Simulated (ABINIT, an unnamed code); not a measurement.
# BeSe (F-43m): G0W0 on several meshes in ABINIT, part 2 of 2

Aim: the GW shift of BeSe (F-43m) against the k mesh.

ABINIT 10.8.3.22 (patched build); PBE and many-body steps on it, plane waves. Known limits of the many-body steps: not at the basis limit; exchange with frozen shells missing; no spin-orbit coupling; coarse k mesh.

So far. Step 4 (4×4×4): The gap on the mesh goes from 2.54 eV to 4.21 eV, a correction of +1.68 eV. Step 5 (Empty states on the mesh, 6×6×6 mesh, 44 bands): On this mesh the gap is 2.536 eV.

The database entry behind the starting cell differs from later determinations by our own check (about 1.3 % short), so it need not match the best structure at ambient conditions.

### 7. 6×6×6

This step: G0W0 on PBE, plane waves, norm-conserving pseudopotentials.

run.abi reads:

```
acell 3*1.0 Angstrom
rprim 
  -0.000000000000 2.535000000000 2.535000000000
  2.535000000000 0.000000000000 2.535000000000
  2.535000000000 2.535000000000 -0.000000000000
ntypat 2
znucl 4 34
natom 2
typat 1 2
xred 
  0.000000000000 0.000000000000 0.000000000000
  0.250000000000 0.250000000000 0.250000000000
pp_dirpath "pseudos"
pseudos "Be.upf, Se.upf"
ecut 39
ngkpt 6 6 6
nshiftk 1
shiftk 0 0 0
kptopt 1
chksymbreak 0
istwfk *1
occopt 1
irdwfk 1
optdriver 4
nband 40
gwcalctyp 0
ecutsigx 39
symsigma 1
nkptgw 2
kptgw 
  0.0000000000 0.0000000000 0.0000000000
  0.5000000000 0.5000000000 0.0000000000
bdgw 
  8 14
  9 12
ecuteps 4.2
irdscr 1
ppmodel 1
indata_prefix "in"
outdata_prefix "out"
tmpdata_prefix "tmp"
```

Started as:

```console
$ abinit run.abi > log
```

Numbers of over 12 decimals in the logs are rounded to 6 here.

The log of the run:

```text
.Version 10.8.3.22 of ABINIT. v10.8.2 released Aug 2026.

 Symmetries : space group F-4 3 m (#216); Bravais cF (face-center cubic)
[... echo of the input left out ...]
== DATASET  1 ==================================================================
-   mpi_nproc: 1, omp_nthreads: -1 (-1 if OMP is not activated)

--- !DatasetInfo
iteration_state: {dtset: 1, }
dimensions: {natom: 2, nkpt: 16, mband: 40, nsppol: 1, nspinor: 1, nspden: 1, mpw: 2637, }
cutoff_energies: {ecut:  39.0, pawecutdg:  -1.0, }
electrons: {nelect:   2.00000000E+01, charge:   0.00000000E+00, occopt:   1.00000000E+00, tsmear:   1.00000000E-02, }

 SIGMA: Calculation of the GW corrections

 Based on a program developped by R.W. Godby, V. Olevano, G. Onida, and L. Reining.
 Incorporated in ABINIT by V. Olevano, G.-M. Rignanese, and M. Torrent.
.Using double precision arithmetic ; gwpc =  8

[... cell and pseudopotentials left out ...]
--------------------------------------------------------------------------------

 ==== K-mesh for the wavefunctions ====
 Number of points in the irreducible wedge :    16
[... list of points left out ...]
 Together with 24 symmetry operations and time-reversal symmetry
 yields   216 points in the full Brillouin Zone.

 ==== Q-mesh for screening function ====
 Number of points in the irreducible wedge :    16
[... list of points left out ...]
 Together with 24 symmetry operations and time-reversal symmetry
 yields   216 points in the full Brillouin Zone.

 vcoul_init : cutoff-mode = AUXILIARY_FUNCTION
 q-points for optical limit:   1
     1)      0.000010    0.000020    0.000030
 setmesh: FFT mesh size selected  =    40x   40x   40
          total number of points  =        64000

 Number of electrons calculated from density =   20.0000; Expected =   20.0000
[...]
number of omega for Sigma on real axis              0
 max omega for Sigma on real axis  [eV]           0.00
 zcut for avoiding poles [eV]                     0.10

 EPSILON^-1 parameters (SCR file):
 dimension of the eps^-1 matrix on file             89
 dimension of the eps^-1 matrix used                89
 number of plane-waves for wavefunctions          2637
 number of bands                                    40
 number of q-points in IBZ                          16
 number of frequencies                               2
 number of real frequencies                          1
 number of imag frequencies                          1

 matrix elements of self-energy operator (all in [eV])

 Perturbative Calculation

--- !SelfEnergy_ee
iteration_state: {dtset: 1, }
kpoint     : [   0.000,    0.000,    0.000, ]
spin       : 1
KS_gap     :    4.698
QP_gap     :    6.444
Delta_QP_KS:    1.746
data: !SigmaeeData |
     Band     E0 <VxcDFT>   SigX SigC(E0)      Z dSigC/dE  Sig(E)    E-E0       E
        8   4.095 -14.340 -17.931   2.061   0.813  -0.230 -15.584  -1.244   2.851
        9   4.095 -14.340 -17.931   2.061   0.813  -0.230 -15.584  -1.244   2.851
       10   4.095 -14.340 -17.931   2.061   0.813  -0.230 -15.584  -1.244   2.851
[...]
--- !SelfEnergy_ee
iteration_state: {dtset: 1, }
kpoint     : [   0.500,    0.500,    0.000, ]
spin       : 1
KS_gap     :    5.347
QP_gap     :    7.098
Delta_QP_KS:    1.752
data: !SigmaeeData |
     Band     E0 <VxcDFT>   SigX SigC(E0)      Z dSigC/dE  Sig(E)    E-E0       E
[...]
11   6.631  -9.457  -5.386  -3.510   0.830  -0.205  -8.991   0.466   7.097
       12   8.295 -10.279  -5.697  -3.671   0.824  -0.213  -9.528   0.751   9.046

== END DATASET(S) ==============================================================
================================================================================

 -outvars: echo values of variables after computation  --------
           etotal      0.0000000000E+00
            nband          40
             nkpt          16
          spgroup         216
 [... the other variables as echoed above ...]

 Calculation completed.
```

Numbers from this step:

| Property | Result |
| --- | --- |
| G0W0 gap on the points computed | 4.246 eV |
| starting gap on the mesh | 2.536 eV |
| k of the valence top | 0, 0, 0 |
| k of the conduction bottom | 0.5, 0.5, 0 |
| Z at the valence top | 0.813 |
| Z at the conduction bottom | 0.83 |
| least direct G0W0 gap on the computed points | 6.444 eV |

Against G0W0 in ABINIT (4×4×4 mesh, 40 bands, screening to 114.3 eV, Godby-Needs plasmon pole), the gap moves by +0.034 eV.

### 8. The runs together

```csv
run,mesh,bands,screening cutoff (eV),DFT gap (eV),gap on the mesh (eV),direct (eV),ε∞ used
4×4×4,4×4×4,40,114.3,2.536,4.212,6.422,6.90
6×6×6,6×6×6,40,114.3,2.536,4.246,6.444,5.85
```

### 9. Outcome

* 4×4×4: 4.212 eV
* 6×6×6: 4.246 eV
* known limits: not at the basis limit; exchange with frozen shells missing; no spin-orbit coupling; coarse k mesh

What this shows: 6×6×6: +0.034 eV against 4×4×4. Bands and cutoff are finite, so the gap is not at the basis limit. The miss can reach some tenths of an eV and take either sign; the mesh is an error of its own. In the G0W0 runs levels were corrected at 2 k points alone, so a gap called «on the mesh» is the least over those, and an edge elsewhere would be missed. The 4×4×4 mesh is coarse for this cell, which bears on the long-range parts of exchange and screening. The norm-conserving file of at least one element keeps a d shell over frozen s and p shells of the same row. Exchange with those shells is missing from the self-energy, an error of 0.3 to 0.9 eV in cases checked, whose sign depends on which edge lies on those atoms. The many-body steps are scalar-relativistic: spin-orbit coupling is not in them.

[Paths, hosts, dates, memory and timing lines, banners, echoed tables and standing remarks are left out of the program output.]

[Logs are printed without paths, hosts, clocks, repeated set-up lines and the standing remarks that a program may print on its own settings, such as how far it seeks lower states.]

[Runs of the session that timed out or met a known fault of the program may be left out.]

[Hosts, paths, dates, database ids (printed as entryN), source tags and the programs' standing remarks are cut or masked in the printed files.]

[G0W0 gaps are taken among the corrected bands and points alone; a level outside them can change the order at an edge.]

[Where the unnamed code stands beside ABINIT at settings called matched, ABINIT's density can come from a denser mesh and the files from another edition; pairs whose starting gaps differed by over 0.03 eV were left out, so agreement reads better than it is.]
